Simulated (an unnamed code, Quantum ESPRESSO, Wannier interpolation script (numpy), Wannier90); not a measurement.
# Spin Hall response of CoS2, part 2 of 2

Wanted: a Wannier model of CoS2 with spin–orbit coupling and its spin Hall conductivity.

Quantum ESPRESSO and Wannier90; PBE, plane waves, spinors with spin–orbit coupling; Wannier interpolation.

So far. Step 2 (SCF on spinors): The moments are lost.

### Step 7. Check of the interpolation

Level of this step: PBE plane-wave DFT on spinors with spin-orbit coupling, PseudoDojo norm-conserving fully relativistic potentials; Wannier interpolation (Wannier90).

Before any sum the model is held against the path.

Input file w.win:

```
(the same file with)
geninterp = true
```

On the command line:

```sh
$ OMP_NUM_THREADS=1 postw90.x w > geninterp.out
```

The program printed:

```text
[excerpt: banners, tables of k-points and intermediate centres left out]
                                    SYSTEM
                                    ------
                              Lattice Vectors (Ang)
                    a_1     1.604863   0.926568   7.100126
                    a_2    -1.604863   0.926568   7.100126
                    a_3     0.000000  -1.853136   7.100126
                   Unit Cell Volume:      63.34796  (Ang^3)
                        Reciprocal-Space Vectors (Ang^-1)
                    b_1     1.957546   1.130189   0.294980
                    b_2    -1.957546   1.130189   0.294980
                    b_3     0.000000  -2.260379   0.294980
 *----------------------------------------------------------------------------*
 |   Site       Fractional Coordinate          Cartesian Coordinate (Ang)     |
 +----------------------------------------------------------------------------+
 | co   1   0.00000   0.00000   0.00000   |    0.00000   0.00000   0.00000    |
 | s    1   0.60707   0.60707   0.60707   |   -0.00000   0.00000  12.93088    |
 | s    2   0.39293   0.39293   0.39293   |    0.00000   0.00000   8.36949    |
 *----------------------------------------------------------------------------*
 *-------------------------------- POSTW90 -----------------------------------*
 |  Number of Wannier Functions               :                28             |
 |  Number of electrons per state             :                 1             |
 |  Scissor shift applied to conduction bands :             0.000             |
 |  Number of valence bands                   :       not defined             |
 |  Fermi energy (eV)                         :             0.000             |
 |  Output verbosity (1=low, 5=high)          :                 1             |
[... cut ...]
 *----------------------------------------------------------------------------*
 *----------------------------------------------------------------------------*
 *------------------------Generic Band Interpolation--------------------------*
 |  Compute Properties at given k-points      :                 T             |
 |  Calculate band gradients                  :                 F             |
 |  Write data into a single file             :                 T             |
 *----------------------------------------------------------------------------*
 *---------------------------------- K-MESH ----------------------------------*
 +----------------------------------------------------------------------------+
 |                    Distance to Nearest-Neighbour Shells                    |
 |                    ------------------------------------                    |
 |          Shell             Distance (Ang^-1)          Multiplicity         |
 |          -----             -----------------          ------------         |
 +----------------------------------------------------------------------------+
 | The b-vectors are chosen automatically                                     |
 | The following shells are used:                       1,  3                 |
 +----------------------------------------------------------------------------+
 |                        Shell   # Nearest-Neighbours                        |
 |                        -----   --------------------                        |
 |                          1               2                                 |
 |                          2               6                                 |
 +----------------------------------------------------------------------------+
 | Completeness relation is fully satisfied [Eq. (B1), PRB 56, 12847 (1997)]  |
 +----------------------------------------------------------------------------+
 |                  b_k Vectors (Ang^-1) and Weights (Ang^2)                  |
 |                  ----------------------------------------                  |
 |            No.         b_k(x)      b_k(y)      b_k(z)        w_b           |
 |            ---        --------------------------------     --------        |
 +----------------------------------------------------------------------------+
 |                           b_k Directions (Ang^-1)                          |
 |                           -----------------------                          |
 |            No.           x           y           z                         |
 |            ---        --------------------------------                     |
 +----------------------------------------------------------------------------+
 Reading restart information from file w.chk :
 written on   at 22:15:44 ... done
 *---------------------------------------------------------------------------*
 |                      Generic Band Interpolation routines                  |
 *---------------------------------------------------------------------------*
 |                                All done.                                  |
 *---------------------------------------------------------------------------*
 *===========================================================================*
 *===========================================================================*
 All done: postw90 exiting
```

Wannier model against the run's bands. The electronic bands at the labelled points (eV, zero at the Fermi level; # counts the bands kept):

| point | #15 | #16 | #17 | #18 | #19 | #20 | #21 | #22 |
| --- | --- | --- | --- | --- | --- | --- | --- | --- |
| Γ | 0.40 | 0.40 | 0.48 | 0.48 | 2.71 | 2.71 | 2.72 | 2.72 |
| halfway | 0.40 | 0.40 | 0.49 | 0.49 | 2.70 | 2.70 | 2.71 | 2.71 |
| T | 0.41 | 0.41 | 0.49 | 0.49 | 2.70 | 2.70 | 2.71 | 2.71 |
| halfway | -0.10 | -0.10 | 0.03 | 0.03 | 1.47 | 1.47 | 1.79 | 1.79 |
| H2 | -0.36 | -0.36 | -0.28 | -0.28 | 1.51 | 1.51 | 1.58 | 1.58 |
| halfway | -0.36 | -0.36 | -0.28 | -0.28 | 1.52 | 1.52 | 1.57 | 1.57 |
| H0 | -0.36 | -0.36 | -0.28 | -0.28 | 1.46 | 1.46 | 1.62 | 1.62 |
| halfway | -0.58 | -0.58 | -0.32 | -0.32 | 1.43 | 1.43 | 1.98 | 1.98 |
| L | -0.82 | -0.82 | -0.51 | -0.51 | 2.14 | 2.14 | 2.26 | 2.26 |
| halfway | -0.10 | -0.10 | 0.11 | 0.11 | 1.48 | 1.48 | 2.36 | 2.36 |
| Γ | 0.40 | 0.40 | 0.48 | 0.48 | 2.71 | 2.71 | 2.72 | 2.72 |

The same for DFT:

| point | #15 | #16 | #17 | #18 | #19 | #20 | #21 | #22 |
| --- | --- | --- | --- | --- | --- | --- | --- | --- |
| Γ | 0.40 | 0.40 | 0.48 | 0.48 | 2.71 | 2.71 | 2.72 | 2.72 |
| T | 0.41 | 0.41 | 0.49 | 0.49 | 2.70 | 2.70 | 2.71 | 2.71 |
| H2 | -0.35 | -0.35 | -0.28 | -0.28 | 1.41 | 1.41 | 1.52 | 1.52 |
| H0 | -0.35 | -0.35 | -0.28 | -0.28 | 1.41 | 1.41 | 1.52 | 1.52 |
| L | -0.82 | -0.82 | -0.50 | -0.50 | 2.22 | 2.22 | 2.31 | 2.31 |
| Γ | 0.40 | 0.40 | 0.48 | 0.48 | 2.71 | 2.71 | 2.72 | 2.72 |

Read from the output:

```yaml
miss_along_the_path_near_the_fermi_energy_r_m_s: 0.0193 eV
miss_along_the_path_near_the_fermi_energy_largest: 0.1077 eV
```

### Step 8. Berry-phase sums

The spin Berry curvature peaks sharply where spin–orbit coupling splits states near the Fermi energy, so the sum is repeated on finer meshes, and a temperature smooths the occupation step.

A script takes Wannier90's subspace and gauge as they are, with no iterations of its own, and reads the exact spin matrices. Pairs of states closer than 0.02 eV are damped in the spin and orbital sums (the key broadening serves the optics alone). Meshes are rounded to multiples of the Wannier mesh, and the results are averaged over the point group, which imposes its zeros and equalities. Vectors are given as (σ_yz, σ_zx, σ_xy). The axis is that of the majority spin, which the programs print as a positive magnetization (up less down electrons); the magnetic moment of electrons points against their spin, so papers that count along it give the other sign.

Input file berry.in:

```
seed = w
model = wannier90
reduce_mesh = true
fermi_energy = 5.57902
temperature = 300
threads = 4
electrons = 21
meshes = 30 30 30  60 60 60  90 90 90
outer_window = -9.37 17.97
frozen_window = -9.37 8.58
broadening = 0.2
```

On the command line:

```sh
$ python berry.py berry.in
```

The program printed:

```text
Wannier interpolation of Berry-phase quantities

 bands 44, functions 28, k-points 125 (5 5 5), neighbours 8
 states in the outer window: 38 to 42; frozen: 26 to 26
 subspace: Omega_I = 28.0661 A^2 [...]; least singular value of the projections 2.09e-01; [...]; share on the trial orbitals 0.9706
 total spread 39.6024 A^2
   n      centre (A)                     spread (A^2)
   1    0.0000    0.0001    0.0000     4.1601
   2    0.0000    0.0000    0.0000     4.1601
   3    0.0000    0.0000    0.0000     0.5952
   4    0.0000    0.0000    0.0000     0.5952
   5    0.0000    0.0000    0.0000     0.5951
   6    0.0000    0.0000    0.0000     0.5951
[...]
sums are averaged over 24 operations of the point group (12 with time reversal)
 Fermi level of the model for 21 electrons at 300 K: 5.5850 eV (+6 meV from the typed one)
 model ready after 7 s

 anomalous Hall conductivity at the Fermi level (S/cm)
   mesh            T = 0: yz          zx          xy    |  T: yz          zx          xy       seconds   points summed
   30   30   30          0.0         0.0         0.0  |         0.0         0.0         0.0      10.8     27000
   60   60   60          0.0         0.0         0.0  |         0.0         0.0         0.0       9.7     23625
   90   90   90          0.0         0.0         0.0  |         0.0         0.0         0.0      29.0     72500
 mesh 30 30 30: spin Hall z:xy x:yz y:zx    -287.1      33.5      13.2; orbital     191.1    -204.4    1311.1; Nernst   0.000   0.000   0.000
 mesh 60 60 60: spin Hall z:xy x:yz y:zx    -286.5      33.3      13.1; orbital     191.1    -204.8    1311.3; Nernst   0.000   0.000   0.000
 mesh 90 90 90: spin Hall z:xy x:yz y:zx    -286.4      33.3      13.0; orbital     191.1    -204.7    1311.3; Nernst   0.000   0.000   0.000
 largest part removed by the averaging on the shifted mesh 30 30 30 (noise of model and mesh): ahc 0, shc 0, ohc 2

 at the Fermi level, T = 300 K: states below 21.000, density of states 4.375 /eV a cell
[...]
plasma energies xx yy zz (eV):    2.228    2.228    0.730
[...]
spin Hall conductivity ((hbar/e) S/cm); rows current, columns field
   x        50.1        0.0        0.0
             0.0      -50.1       33.3
             0.0      -13.0        0.0
   y         0.0      -50.1      -33.3
           -50.1        0.0        0.0
            13.0        0.0        0.0
   z         0.0     -286.4        0.0
           286.4        0.0        0.0
             0.0        0.0        0.0
 orbital (atom-centred) Hall conductivity ((hbar/e) S/cm); rows current, columns field
   x       449.1        0.0        0.0
             0.0     -449.1     -204.7
             0.0    -1311.3        0.0
   y         0.0     -449.1      204.7
          -449.1        0.0        0.0
          1311.3        0.0        0.0
   z         0.0      191.1        0.0
          -191.1        0.0        0.0
             0.0        0.0        0.0
[...]
done after 57 s
```

Elapsed: 57 s, on 4 threads; peak memory 0.43 GiB; 3.7 min of CPU time.

The model follows the run's bands within 1.5 eV of the Fermi energy to 19 meV r.m.s. and 108 meV at worst, inside the 50 and 400 meV that were set as limits.

On the meshes from coarse to fine the spin Hall component z:xy at 300 K reads -287, -286 and -286 (hbar/e) S/cm. The last step changes it by under 1 %, so at the Fermi energy the sum has settled for this model.

T = 300 K, mesh [90, 90, 90]. Table of spin Hall conductivity by shift of the Fermi energy, zero at the neutral filling; values in (hbar/e) S/cm:

| shift of the Fermi energy (eV) | z:xy | x:yz | y:zx |
| --- | --- | --- | --- |
| -1.50 | -48.8 | 6.2 | 6.1 |
| -1.40 | -76.3 | 8.7 | 8.8 |
| -1.35 | -95.7 | 9.9 | 9.7 |
| -1.25 | -152 | 10.6 | 9.2 |
| -1.20 | -197 | 10.6 | 8.1 |
| -1.10 | -402 | 10.7 | 4.2 |
| -1.00 | -560 | 22.6 | 13.2 |
| -0.95 | -222 | 75.5 | 70.4 |
| -0.85 | 21.5 | 41.8 | 41.8 |
| -0.75 | 15.5 | -47.9 | -45.7 |
| -0.70 | -10.1 | -21.6 | -20 |
| -0.60 | -54.8 | 5.3 | 4 |
| -0.55 | -60.2 | 5.7 | 3.8 |
| -0.45 | -22.4 | 5.7 | 2.3 |
| -0.35 | 109 | 6.4 | -0.2 |
| -0.30 | 22.9 | 6.3 | 0.5 |
| -0.20 | -374 | 5.1 | 2.7 |
| -0.10 | -456 | 11.7 | 0.8 |
| -0.05 | -384 | 21.5 | 4 |
| 0.00 | -286 | 33.3 | 13 |
| 0.05 | -214 | 37.3 | 20.3 |
| 0.10 | -162 | 29.1 | 17.6 |
| 0.20 | -31.2 | 9.5 | 4 |
| 0.30 | 150 | 1.8 | -3.1 |
| 0.35 | 264 | -0.2 | -5.6 |
| 0.45 | 230 | -3.3 | -6.7 |
| 0.55 | 6.5 | -4.5 | -4.7 |
| 0.60 | -4.2 | -4.6 | -4.6 |
| 0.70 | -6.1 | -4.6 | -4.6 |
| 0.75 | -6.1 | -4.6 | -4.6 |
| 0.85 | -6.1 | -4.6 | -4.6 |
| 0.95 | -6.1 | -4.6 | -4.6 |
| 1.00 | -6.1 | -4.6 | -4.6 |
| 1.10 | -6.1 | -4.5 | -4.5 |
| 1.20 | -6.2 | -4.5 | -4.5 |
| 1.25 | -6.5 | -4.5 | -4.5 |
| 1.35 | -8 | -4.4 | -4.4 |
| 1.40 | -9.7 | -4.3 | -4.3 |
| 1.50 | -27.6 | -4 | -4.3 |

### Step 9. Spin Hall conductivity by postw90

postw90 gives one component by its own formula, as a check of size and sign.

Input file w.win:

```
(the same file with)
berry = true
berry_task = shc
shc_method = qiao
berry_kmesh = 20 20 20
shc_alpha = 2
shc_beta = 3
shc_gamma = 1
kubo_adpt_smr = false
kubo_smr_fixed_en_width = 0.05
fermi_energy_min = 4.5790
fermi_energy_max = 6.5790
fermi_energy_step = 0.1
```

On the command line:

```sh
$ OMP_NUM_THREADS=1 mpirun -n 4 postw90.x w > shc.out
```

The program printed:

```text
[excerpt: banners, tables of k-points and intermediate centres left out]
                                    SYSTEM
                                    ------
                              Lattice Vectors (Ang)
                    a_1     1.604863   0.926568   7.100126
                    a_2    -1.604863   0.926568   7.100126
                    a_3     0.000000  -1.853136   7.100126
                   Unit Cell Volume:      63.34796  (Ang^3)
                        Reciprocal-Space Vectors (Ang^-1)
                    b_1     1.957546   1.130189   0.294980
                    b_2    -1.957546   1.130189   0.294980
                    b_3     0.000000  -2.260379   0.294980
 *----------------------------------------------------------------------------*
 |   Site       Fractional Coordinate          Cartesian Coordinate (Ang)     |
 +----------------------------------------------------------------------------+
 | co   1   0.00000   0.00000   0.00000   |    0.00000   0.00000   0.00000    |
 | s    1   0.60707   0.60707   0.60707   |   -0.00000   0.00000  12.93088    |
 | s    2   0.39293   0.39293   0.39293   |    0.00000   0.00000   8.36949    |
 *----------------------------------------------------------------------------*
 *-------------------------------- POSTW90 -----------------------------------*
 |  Number of Wannier Functions               :                28             |
 |  Number of electrons per state             :                 1             |
 |  Scissor shift applied to conduction bands :             0.000             |
 |  Number of valence bands                   :       not defined             |
 |  Fermi energy     :      21 steps from    4.579 to    6.579 eV             |
 |  Output verbosity (1=low, 5=high)          :                 1             |
[... cut ...]
 +----------------------------------------------------------------------------+
 | Completeness relation is fully satisfied [Eq. (B1), PRB 56, 12847 (1997)]  |
 +----------------------------------------------------------------------------+
 |                  b_k Vectors (Ang^-1) and Weights (Ang^2)                  |
 |                  ----------------------------------------                  |
 |            No.         b_k(x)      b_k(y)      b_k(z)        w_b           |
 |            ---        --------------------------------     --------        |
 +----------------------------------------------------------------------------+
 |                           b_k Directions (Ang^-1)                          |
 |                           -----------------------                          |
 |            No.           x           y           z                         |
 |            ---        --------------------------------                     |
 +----------------------------------------------------------------------------+
 Reading restart information from file w.chk :
 written on   at 22:15:44 ... done
 Reading overlaps from w.mmn in get_AA_R
 Reading spin matrices from w.spn in get_SS_R : Created
 Reading spin matrices from w.spn in get_SHC_R : Created
 Reading overlaps from w.mmn in get_SHC_R
 Properties calculated in module  b e r r y
   * Spin Hall Conductivity
     Qiao's SHC (Phys.Rev.B 98.214402)
     Fermi energy scan
 Calculation started
   k-points       wall      diff
 Interpolation grid: 20 20 20
 Using fixed smearing
       fixed smearing width    0.050 eV
 Output data files related to Spin Hall conductivity:
   * w-shc-fermiscan.dat
 All done: postw90 exiting
```

T = 0 K, mesh [20, 20, 20]. Table of spin Hall conductivity, x:yz by shift of the Fermi energy, zero at the Fermi energy typed for the model:

| shift of the Fermi energy (eV) | spin Hall conductivity, x:yz ((hbar/e) S/cm) |
| --- | --- |
| -1.000 | -12 |
| -0.900 | 45.9 |
| -0.800 | -12.5 |
| -0.700 | -13.9 |
| -0.600 | 15.2 |
| -0.500 | 15 |
| -0.400 | 17.4 |
| -0.300 | 19.5 |
| -0.200 | 13.6 |
| -0.100 | 20.1 |
| 0.000 | 36.6 |
| 0.100 | 59.7 |
| 0.200 | 18.8 |
| 0.300 | 5.5 |
| 0.400 | 2.4 |
| 0.500 | -8.5 |
| 0.600 | -8.5 |
| 0.700 | -8.5 |
| 0.800 | -8.5 |
| 0.900 | -8.5 |
| 1.000 | -8.5 |

The scan is centred on the Fermi energy typed for the model. At zero temperature and on this coarse mesh it is a rough check: at zero shift it gives 36.6, and the dense sum at 300 K gave 33.3 for this component. The two also damp close pairs of states differently (0.05 and 0.02 eV), which matters where spin–orbit splittings are that small.

### Step 10. By hand

The volume an atom is 21.12 Å³, and its cube root, d = 2.76 Å, serves as a length scale. One conductance quantum over that length gives (e²/h)/d = 3.874×10⁻⁵ S / 2.76×10⁻⁸ cm = 1404 S/cm. The computed -286 (ħ/e) × S/cm is -0.20 of that. For a sample with a resistivity of 50 μΩ cm (σ = 2×10⁴ S/cm, a value assumed for the example) the spin Hall angle, θ = (2e/ħ) σ_s/σ, would be 2 × -286/20000 = -2.9 %; authors who leave out the factor 2 quote half of that.

### Step 11. What came out

| Item | Value |
| --- | --- |
| state | non-magnetic |
| spin Hall conductivity z:xy (spin:current,field) at 300 K | -286 (hbar/e) S/cm |
| Wannier functions | 28, miss along the path 19 meV r.m.s. near the Fermi energy |

**Reading.** The spin Hall conductivity z:xy is -286 (hbar/e) S/cm. Only the intrinsic part is computed; wherever there are carriers, scattering adds side-jump and skew parts of either sign. The typed moments were lost or fell under 0.15 μB, so the values are those of a state taken as non-magnetic. The cell comes from a database of computed structures and need not be a phase that has been made.

[Logs and program files are shortened in this print: banners, set-up blocks, solver, clock and traceback lines can be left out without a mark of their own.]

[Logs are printed without paths, hosts, clocks, repeated set-up lines and the standing remarks that a program may print on its own settings, such as how far it seeks lower states.]

[Hosts, paths, dates, database ids (printed as entryN), source tags and the programs' standing remarks are cut or masked in the printed files.]

[Where a cell is said to come from a database of computed structures, the database is the Materials Project.]

[Lattice constants of own cells that a recipe calls measured were typed without a cited source.]

[This study's Quantum ESPRESSO runs used version 7.5.]
